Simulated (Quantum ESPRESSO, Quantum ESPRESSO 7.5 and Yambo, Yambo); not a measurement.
## Excitons of GaAs (P6_3mc) on ever denser meshes

Aim: the absorption spectrum of GaAs (P6_3mc) with electron-hole interaction, and what each part of the kernel does.

Method: LDA and many-body steps on it, plane waves, in Quantum ESPRESSO 7.5 and Yambo 5.3.0.

**1. Starting point**

Symmetry: P6_3mc, No. 186, hexagonal system. The conventional cell has a = 3.994 Å, b = 3.994 Å, c = 6.586 Å, α = 90.00°, β = 90.00°, γ = 120.00°. Nearest to Ga lie 4 As at 2.45 to 2.46 Å. As has 4 Ga at 2.45 to 2.46 Å nearest. Farther neighbours are not listed.

The cell and positions are those that the Materials Project relaxed with its own functionals (PBE, PBE+U or r2SCAN), kept fixed. This is not the form that GaAs usually takes at ambient conditions.

**2. Empty states on the mesh, 6×6×4 mesh, 106 bands**

This step: Quantum ESPRESSO 7.5; DFT, LDA, plane waves, norm-conserving pseudopotentials.

The sums over transitions need many empty states on a uniform mesh; this step solves for them.

The input, pw.in:

```
&control
  calculation = 'nscf'
  prefix = 'x'
  outdir = 'o'
  pseudo_dir = 'pseudo'
/
&system
  ibrav = 0
  nat = 4
  ntyp = 2
  ecutwfc = 104.0
  nbnd = 106
  force_symmorphic = .true.
/
&electrons
  conv_thr = 1e-9
  electron_maxstep = 80
  diago_full_acc = .true.
  diago_thr_init = 5e-6
/
ATOMIC_SPECIES
  Ga 69.723 Ga.upf
  As 74.922 As.upf
CELL_PARAMETERS angstrom
  3.9935904432 0.0000000000 0.0000000000
  -1.9967952216 3.4585507761 0.0000000000
  0.0000000000 0.0000000000 6.5861091900
ATOMIC_POSITIONS crystal
  Ga 0.3333333333 0.6666666667 1.0000000000
  Ga 0.6666666667 0.3333333333 0.5000000000
  As 0.3333333333 0.6666666667 0.3740159000
  As 0.6666666667 0.3333333333 0.8740159000
K_POINTS automatic
  6 6 4 0 0 0
```

The run is started by

```sh
OMP_NUM_THREADS=1 mpirun -n 4 pw.x -nk 4 -in pw.in > pw.out
```

Log:

```text
Program PWSCF v.7.5 starts

     This program is part of the open-source Quantum ESPRESSO suite
     for quantum simulation of materials; please cite
         "P. Giannozzi et al., J. Phys.:Condens. Matter 21 395502 (2009);
         "P. Giannozzi et al., J. Phys.:Condens. Matter 29 465901 (2017);
         "P. Giannozzi et al., J. Chem. Phys. 152 154105 (2020);
     in publications or presentations arising from this work. More details at

     Atomic positions and unit cell read from directory:
     o/x.save/

     Message from routine setup:
[...]
-118.3192-118.3192 -84.6207 -84.6207 -84.6181 -84.6181 -84.6181 -84.6181
[...]
41.2705  41.2705  42.1593  42.1593  44.9795  44.9795  44.9795  44.9795
    45.0825  45.0825  45.0825  45.0825  45.9895  45.9895  46.6892  46.6892
    49.0637  49.0637

          k = 0.0000 0.1925 0.0000 ( 11003 PWs)   bands (ev):

     [... further k-points ...]

     highest occupied, lowest unoccupied level (ev):     9.5149    9.7499

     XML data file, pseudopotentials, collected wavefunctions

=------------------------------------------------------------------------------=
   JOB DONE.
=------------------------------------------------------------------------------=
```

It took 56 s on 4 MPI ranks of Arm Neoverse V1, shared host; peak memory 0.67 GiB.

This step gave:

* gap: 0.2350 eV
* k of the valence top: 0, 0, 0
* k of the conduction bottom: 0, 0, 0
* least direct gap: 0.2350 eV
* k points computed: 24
* lowest point of the top converged band, above the valence top: 37.54 eV

On this mesh the gap is 0.235 eV.

The density comes from a self-consistent run that is not shown.

**3. Conversion and set-up**

This step: Yambo 5.3.0; conversion and set-up on LDA, plane waves, norm-conserving pseudopotentials.

The states are converted to the many-body program's format and the q mesh is built.

The run is started by

```sh
(cd o/x.save; p2y > p2y.log; mv SAVE ../..); yambo > setup.log
```

Log:

```text
 Yambo, version 5.3.0

 [02] CORE Variables Setup
 =========================

  [02.01] Unit cells
  ==================

  Cell kind             :  HCP
  Atoms in the cell     :  Ga  As
  number of Ga atoms    :  2
  number of As atoms    :  2

  List of atomic masses
  Mass of Ga    :  69.72300
  Mass of As    :  74.92200

  List of atomic coordinates    : [cc]
  Ga1       : -0.37734E-09   4.3571       12.446      order 1
  Ga2       :  3.773396  2.178571  6.222971  order 2
  As1       : -0.37734E-09   4.3571       4.6550      order 3
[...]
Q [ 1]         [rlu]:  0.000000  0.000000  0.000000
 Q [ 2]         [rlu]:  0.000000  0.000000  0.250000
 Q [ 3]         [rlu]:  0.000000  0.000000 -0.500000
[...]
Q [ 8]         [rlu]: -0.32275E-17  0.33333      0.25000
 Q [ 9]         [rlu]: -0.32275E-17  0.33333     -0.50000
 Q [10]         [rlu]:  0.48412E-17 -0.50000       0.0000
     [... 12 further rows ...]
 Q [23]         [rlu]:  0.32275E-17 -0.33333      0.25000
 Q [24]         [rlu]: -0.166667 -0.333333  0.250000

  [03.01] X indexes
  =================

   [03.01.01] Sigma indexes
   ========================

 [06] Game Over & Game summary
```

**4. Screening and self-energy, 6×6×4 mesh, 106 bands, screening to 88.4 eV**

G0W0 replaces the xc potential by the self-energy, built once from these orbitals. Only a window of levels is corrected, while the sums run over the empty bands that the input names.

This step: G0W0 on LDA, plane waves, norm-conserving pseudopotentials.

The input, gw1.in:

```
HF_and_locXC
gw0
dyson
ppa
em1d
rim_cut
RandQpts= 1000000
RandGvec= 1 RL
EXXRLvcs= 104 Ry
VXCRLvcs= 416 Ry
Chimod= "HARTREE"
% BndsRnXp
 1 | 106 |
%
NGsBlkXp= 6.5 Ry
% LongDrXp
 1 | 1 | 1 |
%
% GbndRnge
 1 | 106 |
%
DysSolver= "n"
ExtendOut
PPAPntXp= 27.21138 eV
% QPkrange
 1 | 1 | 43 | 46 |
%
```

The run is started by

```sh
OMP_NUM_THREADS=1 mpirun -n 4 yambo -F gw1.in -J gw1 -C gw1 > gw1.log
```

Log:

```text
 Yambo, version 5.3.0

 [02] CORE Variables Setup
 =========================

  [... cell, symmetries and grids as in the set-up ...]

  [02.05] Energies & Occupations
  ==============================

  [X] === General ===
  [X] Electronic Temperature                        :  0.000000  0.000000 [eV K]
  [X] Bosonic    Temperature                        :  0.000000  0.000000 [eV K]
  [X] Finite Temperature mode                       : no
  [X] El. density                                   :  0.96738E+24 [cm-3]
[...]
Sc/G damping                                     :  0.100000 ev
   Sc bands terminator                              : no
   Sx RL components                                 :  11021

   QP @ state[ 1 ] K range                          :  1  1
   QP @ state[ 1 ] b range                          :   43   46
   GF energies kind                                 : Slater exchange(X)+Perdew & Wang(C)
   GF WF`s kind                                     : Slater exchange(X)+Perdew & Wang(C)
   Xs energies kind                                 : Slater exchange(X)+Perdew & Wang(C)
   Xs WF`s kind                                     : Slater exchange(X)+Perdew & Wang(C)

 [11] Game Over & Game summary
```

Numbers from this step:

| Quantity | Value |
| --- | --- |
| G0W0 gap on the points computed | 1.088 eV |
| starting gap on the mesh | 0.2350 eV |
| k of the valence top | 0, 0, 0 |
| k of the conduction bottom | 0, 0, 0 |
| least direct G0W0 gap on the computed points | 1.088 eV |

The gap on the mesh goes from 0.23 eV to 1.09 eV, a correction of +0.85 eV.

The gap opens by 0.853 eV; the next steps shift the empty bands rigidly by 0.853 eV.

**5. Empty states on the mesh, 6×6×4 mesh, 65 bands**

This step: Quantum ESPRESSO 7.5; DFT, LDA, plane waves, norm-conserving pseudopotentials.

Edit pw.in of step 2 so:

```diff
@@ -11,3 +11,3 @@
   ecutwfc = 104.0
-  nbnd = 106
+  nbnd = 65
   force_symmorphic = .true.
```

The run is started by

```sh
OMP_NUM_THREADS=1 mpirun -n 4 pw.x -nk 4 -in pw.in > pw.out
```

Log:

```text
[banner, memory and clock lines left out]
Program PWSCF v.7.5 starts

     Atomic positions and unit cell read from directory:
     o/x.save/

     Message from routine setup:
     using ibrav=0 with symmetry is DISCOURAGED, use correct ibrav instead

     G-vector sticks info

     bravais-lattice index     =            0
     lattice parameter (alat)  =       7.5468  a.u.
     unit-cell volume          =     613.8796 (a.u.)^3
     number of atoms/cell      =            4
     number of atomic types    =            2
     number of electrons       =        88.00
[...]
26.1440

          k = 0.0000 0.0000-0.3032 ( 11044 PWs)   bands (ev):

  -174.3987-174.3987-133.4059-133.4059-118.3262-118.3262-118.3193-118.3193
  -118.3192-118.3192 -84.6207 -84.6207 -84.6181 -84.6181 -84.6181 -84.6181
[...]
13.7691  13.7691  15.1510  15.1510  17.8423  17.8423  19.6958  19.6958
    19.6958  19.6958  22.2147  22.2147  22.3255  22.3255  22.3255  22.3255
    25.0305

          k = 0.0000 0.1925 0.0000 ( 11003 PWs)   bands (ev):

     [... further k-points ...]

     highest occupied, lowest unoccupied level (ev):     9.5149    9.7499

     XML data file, pseudopotentials, collected wavefunctions
```

Run time: 21 s. Hardware: 4 MPI ranks; peak memory 0.53 GiB.

Numbers from this step:

- gap: 0.2350 eV
- k of the valence top: 0, 0, 0
- k of the conduction bottom: 0, 0, 0
- least direct gap: 0.2350 eV
- k points computed: 24
- lowest point of the top converged band, above the valence top: 15.52 eV

On this mesh the gap is 0.235 eV.

**6. Conversion and set-up**

This step: Yambo 5.3.0; conversion and set-up on LDA, plane waves, norm-conserving pseudopotentials.

The run is started by

```sh
(cd o/x.save; p2y > p2y.log; mv SAVE ../..); yambo > setup.log
```

Log:

```text
 Yambo, version 5.3.0

 [02] CORE Variables Setup
 =========================

  [02.01] Unit cells
  ==================

  Cell kind             :  HCP
  Atoms in the cell     :  Ga  As
  number of Ga atoms    :  2
  number of As atoms    :  2

  List of atomic masses
  Mass of Ga    :  69.72300
  Mass of As    :  74.92200

  List of atomic coordinates    : [cc]
  Ga1       : -0.37734E-09   4.3571       12.446      order 1
  Ga2       :  3.773396  2.178571  6.222971  order 2
  As1       : -0.37734E-09   4.3571       4.6550      order 3
[...]
Q [ 1]         [rlu]:  0.000000  0.000000  0.000000
 Q [ 2]         [rlu]:  0.000000  0.000000  0.250000
 Q [ 3]         [rlu]:  0.000000  0.000000 -0.500000
[...]
Q [ 8]         [rlu]: -0.32275E-17  0.33333      0.25000
 Q [ 9]         [rlu]: -0.32275E-17  0.33333     -0.50000
 Q [10]         [rlu]:  0.48412E-17 -0.50000       0.0000
     [... 12 further rows ...]
 Q [23]         [rlu]:  0.32275E-17 -0.33333      0.25000
 Q [24]         [rlu]: -0.166667 -0.333333  0.250000

  [03.01] X indexes
  =================

   [03.01.01] Sigma indexes
   ========================

 [06] Game Over & Game summary
```

Hardware: 1 MPI rank.

(Continued in part 2 of 4.)

[Paths, hosts, dates, memory and timing lines, banners, echoed tables and standing remarks are left out of the program output.]

[Logs are printed without paths, hosts, clocks, repeated set-up lines and the standing remarks that a program may print on its own settings, such as how far it seeks lower states.]

[Runs of the session that timed out or met a known fault of the program may be left out.]

[Hosts, paths, dates, database ids (printed as entryN), source tags and the programs' standing remarks are cut or masked in the printed files.]
